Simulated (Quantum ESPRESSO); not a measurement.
# Collinear magnetic orders of MnGa4 with Quantum ESPRESSO

A self-consistent run ends on one state, which hangs on the start. Several orders of MnGa4 are started in Quantum ESPRESSO and their energies compared.

Program: Quantum ESPRESSO 7.5. Level of theory: PBE; plane waves with GBRV 1.5 PBE potentials, no spin-orbit coupling. Results are calculated unless marked as measured.

The experiments to compare with:

“Antiferromagnetic ground state in the MnGa4 intermetallic compound” (2018, arxiv:1802.03256) reports for MnGa4, cubic PtHg4 type, by neutron powder diffraction (annealed stoichiometric polycrystalline sample, 1.5 K): moment (ordered moment per Mn) 0.8 ± 0.03 μB.

This is a report of a sequence of runs, with most program output left out.

### 1. The structure

It takes space group Im-3m (No. 229, cubic). Conventional cell: a = 5.544 Å, b = 5.544 Å, c = 5.544 Å, α = 90.00°, β = 90.00°, γ = 90.00°. Nearest to Mn lie 8 Ga at 2.40 Å. Nearest to Ga lie 2 Mn at 2.40 Å. Farther neighbours are not listed.

The cell comes from Materials Project 2023-11-01, a database of computed structures, and need not be the stable phase.

### 2. Start 1: ferro +

The signs are those of the starting moments on the seeded atoms, the atoms that are given a moment.

File pw.in:

```
&CONTROL
  calculation = 'scf'
  prefix = 'pwscf'
  outdir = './tmp'
  pseudo_dir = './pseudo'
  disk_io = 'nowf'
/
&SYSTEM
  ibrav = 0
  celldm(1) = 8
  nat = 5
  ntyp = 2
  ecutwfc = 40
  ecutrho = 280
  nbnd = 59
  occupations = 'smearing'
  smearing = 'fd'
  degauss = 0.00367493
  nspin = 2
  starting_magnetization(1) = 0.2333
  starting_magnetization(2) = 0
/
&ELECTRONS
  conv_thr = 1d-08
  electron_maxstep = 150
  mixing_beta = 0.3
/
ATOMIC_SPECIES
Mn     54.9380 mn_pbe_v1.5.uspp.F.UPF
Ga     69.7230 ga_pbe_v1.4.uspp.F.UPF
CELL_PARAMETERS alat
  -0.6547580689629    0.6547580689629    0.6547580689629
   0.6547580689629   -0.6547580689629    0.6547580689629
   0.6547580689629    0.6547580689629   -0.6547580689629
ATOMIC_POSITIONS crystal
Mn      0.0000000000    0.0000000000    0.0000000000
Ga      0.0000000000    0.0000000000    0.5000000000
Ga      0.0000000000    0.5000000000    0.0000000000
Ga      0.5000000000    0.0000000000    0.0000000000
Ga      0.5000000000    0.5000000000    0.5000000000
K_POINTS automatic
8 8 8 0 0 0
```

Run with:

```console
$ OMP_NUM_THREADS=1 mpirun -n 4 pw.x -nk 4 -in pw.in > pw.out
```

Wall time 79 s (4 MPI ranks of Intel Xeon Platinum 8259CL at 2.50GHz (Skylake/Cascade Lake), shared host); peak memory 0.6 GiB; 5.3 min of CPU time.

Spin moment in the atom's sphere by atom:

| atom | spin moment in the atom's sphere (μB) |
| --- | --- |
| Mn1 | 0.685 |
| Ga2 | -0.009 |
| Ga3 | -0.009 |
| Ga4 | -0.009 |
| Ga5 | -0.009 |

Numbers from this step:

```yaml
smearing_term_ts: 0.01583 eV
magnetization: 0.667 μB
absolute_magnetization: 0.865 μB
final_state: ferromagnetic
```

### 3. Start 2: antiferro q=(1/2,1/2,1/2) +−

The cell is doubled to 10 atoms to hold this order. The wavevector q is in fractions of the reciprocal vectors of the crystal's primitive cell, as the cells of these inputs are built from it; moments change sign between cells as cos(2π q·R).

File pw.in:

```
&CONTROL
  calculation = 'scf'
  prefix = 'pwscf'
  outdir = './tmp'
  pseudo_dir = './pseudo'
  disk_io = 'nowf'
/
&SYSTEM
  ibrav = 0
  celldm(1) = 8
  nat = 10
  ntyp = 3
  ecutwfc = 40
  ecutrho = 280
  nbnd = 110
  occupations = 'smearing'
  smearing = 'fd'
  degauss = 0.00367493
  nspin = 2
  starting_magnetization(1) = 0.2333
  starting_magnetization(2) = -0.2333
  starting_magnetization(3) = 0
/
&ELECTRONS
  conv_thr = 2d-08
  electron_maxstep = 150
  mixing_beta = 0.3
/
ATOMIC_SPECIES
Mn1    54.9380 mn_pbe_v1.5.uspp.F.UPF
Mn2    54.9380 mn_pbe_v1.5.uspp.F.UPF
Ga     69.7230 ga_pbe_v1.4.uspp.F.UPF
CELL_PARAMETERS alat
  -1.3095161379257    1.3095161379257    1.3095161379257
   0.0000000000000    0.0000000000000    1.3095161379257
   0.0000000000000    1.3095161379257    0.0000000000000
ATOMIC_POSITIONS crystal
Mn1     0.0000000000    0.0000000000    0.0000000000
Mn2     0.5000000000    0.0000000000    0.0000000000
Ga      0.7500000000    0.0000000000    0.5000000000
Ga      0.2500000000    0.0000000000    0.5000000000
Ga      0.7500000000    0.5000000000    0.0000000000
Ga      0.2500000000    0.5000000000    0.0000000000
Ga      0.2500000000    0.0000000000    0.0000000000
Ga      0.7500000000    0.0000000000    0.0000000000
Ga      0.7500000000    0.5000000000    0.5000000000
Ga      0.2500000000    0.5000000000    0.5000000000
K_POINTS automatic
4 8 8 0 0 0
```

Wall time 4.9 min (4 MPI ranks); peak memory 1.1 GiB; 20 min of CPU time.

Spin moment in the atom's sphere by atom:

| atom | spin moment in the atom's sphere (μB) |
| --- | --- |
| Mn1 | 1.14 |
| Mn2 | -1.14 |
| Ga3 | 0.00 |
| Ga4 | 0.00 |
| Ga5 | 0.00 |
| Ga6 | 0.00 |
| Ga7 | 0.00 |
| Ga8 | 0.00 |
| Ga9 | 0.00 |
| Ga10 | 0.00 |

Read from the output:

```yaml
smearing_term_ts: 0.01597 eV
magnetization: 0 μB
absolute_magnetization: 2.922 μB
final_state: antiferromagnetic
```

### 4. Start 3: antiferro q=(0,0,1/2) +−

The cell is doubled to 10 atoms to hold this order.

File pw.in:

```
&CONTROL
  calculation = 'scf'
  prefix = 'pwscf'
  outdir = './tmp'
  pseudo_dir = './pseudo'
  disk_io = 'nowf'
/
&SYSTEM
  ibrav = 0
  celldm(1) = 8
  nat = 10
  ntyp = 3
  ecutwfc = 40
  ecutrho = 280
  nbnd = 110
  occupations = 'smearing'
  smearing = 'fd'
  degauss = 0.00367493
  nspin = 2
  starting_magnetization(1) = 0.2333
  starting_magnetization(2) = -0.2333
  starting_magnetization(3) = 0
/
&ELECTRONS
  conv_thr = 2d-08
  electron_maxstep = 150
  mixing_beta = 0.3
/
ATOMIC_SPECIES
Mn1    54.9380 mn_pbe_v1.5.uspp.F.UPF
Mn2    54.9380 mn_pbe_v1.5.uspp.F.UPF
Ga     69.7230 ga_pbe_v1.4.uspp.F.UPF
CELL_PARAMETERS alat
  -0.6547580689629    0.6547580689629    0.6547580689629
   0.6547580689629   -0.6547580689629    0.6547580689629
   1.3095161379257    1.3095161379257   -1.3095161379257
ATOMIC_POSITIONS crystal
Mn1     0.0000000000    0.0000000000    0.0000000000
Mn2     0.0000000000    0.0000000000    0.5000000000
Ga      0.0000000000    0.0000000000    0.2500000000
Ga      0.0000000000    0.0000000000    0.7500000000
Ga      0.0000000000    0.5000000000    0.0000000000
Ga      0.0000000000    0.5000000000    0.5000000000
Ga      0.5000000000    0.0000000000    0.0000000000
Ga      0.5000000000    0.0000000000    0.5000000000
Ga      0.5000000000    0.5000000000    0.2500000000
Ga      0.5000000000    0.5000000000    0.7500000000
K_POINTS automatic
8 8 4 0 0 0
```

It took 13 min on 4 MPI ranks; peak memory 1.7 GiB.

Spin moment in the atom's sphere by atom:

| atom | spin moment in the atom's sphere (μB) |
| --- | --- |
| Mn1 | 0.450 |
| Mn2 | -0.452 |
| Ga3 | 0.000 |
| Ga4 | 0.000 |
| Ga5 | -0.009 |
| Ga6 | 0.009 |
| Ga7 | -0.009 |
| Ga8 | 0.009 |
| Ga9 | 0.000 |
| Ga10 | 0.000 |

Numbers from this step:

```yaml
smearing_term_ts: 0.05831 eV
magnetization: 0 μB
absolute_magnetization: 1.186 μB
final_state: antiferromagnetic
```

### 5. Run 4, typed as no spin polarisation

File pw.in:

```
&CONTROL
  calculation = 'scf'
  prefix = 'pwscf'
  outdir = './tmp'
  pseudo_dir = './pseudo'
  disk_io = 'nowf'
/
&SYSTEM
  ibrav = 0
  celldm(1) = 8
  nat = 5
  ntyp = 2
  ecutwfc = 40
  ecutrho = 280
  nbnd = 57
  occupations = 'smearing'
  smearing = 'fd'
  degauss = 0.00367493
/
&ELECTRONS
  conv_thr = 1d-08
  electron_maxstep = 150
  mixing_beta = 0.3
/
ATOMIC_SPECIES
Mn     54.9380 mn_pbe_v1.5.uspp.F.UPF
Ga     69.7230 ga_pbe_v1.4.uspp.F.UPF
CELL_PARAMETERS alat
  -0.6547580689629    0.6547580689629    0.6547580689629
   0.6547580689629   -0.6547580689629    0.6547580689629
   0.6547580689629    0.6547580689629   -0.6547580689629
ATOMIC_POSITIONS crystal
Mn      0.0000000000    0.0000000000    0.0000000000
Ga      0.0000000000    0.0000000000    0.5000000000
Ga      0.0000000000    0.5000000000    0.0000000000
Ga      0.5000000000    0.0000000000    0.0000000000
Ga      0.5000000000    0.5000000000    0.5000000000
K_POINTS automatic
8 8 8 0 0 0
```

Elapsed: 33 s, on 4 MPI ranks; peak memory 0.49 GiB; 2.2 min of CPU time.

Read from the output:

| Property | Result |
| --- | --- |
| smearing term TS | 0.03514 eV |
| final state | non-magnetic (no spin polarisation) |

### 6. Ranking

An order is kept where moments of 0.15 μB or more survive with the typed signs; meshes match where a doubled cell samples the same k points as the first cell.

Orders:

| start | final state | typed order kept | energy over the lowest (meV a seeded atom) | largest site moment (μB) | net moment (μB a cell of the first run) | mesh matched | CPU time (s) |
| --- | --- | --- | --- | --- | --- | --- | --- |
| ferro + | ferromagnetic | yes | 41.15 | 0.6849 | 0.6673 | yes | 316.7 |
| antiferro q=(1/2,1/2,1/2) +- | antiferromagnetic | yes | 0 | 1.137 | 0 | yes | 1179 |
| antiferro q=(0,0,1/2) +- | antiferromagnetic | yes | 69.67 | 0.452 | 0.001141 | yes | 3171 |
| no spin polarisation | non-magnetic | - | 72.14 | 0 | 0 | yes | 132 |

### 7. What came out

| Item | Value |
| --- | --- |
| lowest state found | antiferromagnetic (from antiferro q=(1/2,1/2,1/2) +-) |
| largest site moment | 1.14 μB |
| next state with moments | ferromagnetic, 41.2 meV a seeded atom higher |
| state without moments | 72.1 meV a seeded atom higher |

The smearing terms TS of the orders run from 8.0 to 29 meV a seeded atom, so the differences would change at a smaller width: an order with a larger TS is lowered more by the smearing. Only these 4 starts were compared; other wavevectors, canted and longer-period orders were not. A computed site moment is spin alone and hangs on the region that is counted: the program's spheres do not touch and miss the tail of the moment. Measured moments hold any orbital part as well, and belong to the order of the sample, which need not be the order of this run.

Computed beside measured:

| quantity | measured | in the sphere |
| --- | --- | --- |
| moment (Mn) (μB) | 0.8 | 1.14 (+42.1 %) |

Measured values from arxiv:1802.03256 (2018).

Verdict: The moment is off by +42.1 %. No cell relaxation is part of this session.

[Logs and program files are shortened in this print: banners, set-up blocks, solver, clock and traceback lines can be left out without a mark of their own.]

[Logs are printed without paths, hosts, clocks, repeated set-up lines and the standing remarks that a program may print on its own settings, such as how far it seeks lower states.]

[Hosts, paths, dates, database ids (printed as entryN), source tags and the programs' standing remarks are cut or masked in the printed files.]

[Where a cell is said to come from a database of computed structures, the database is the Materials Project.]
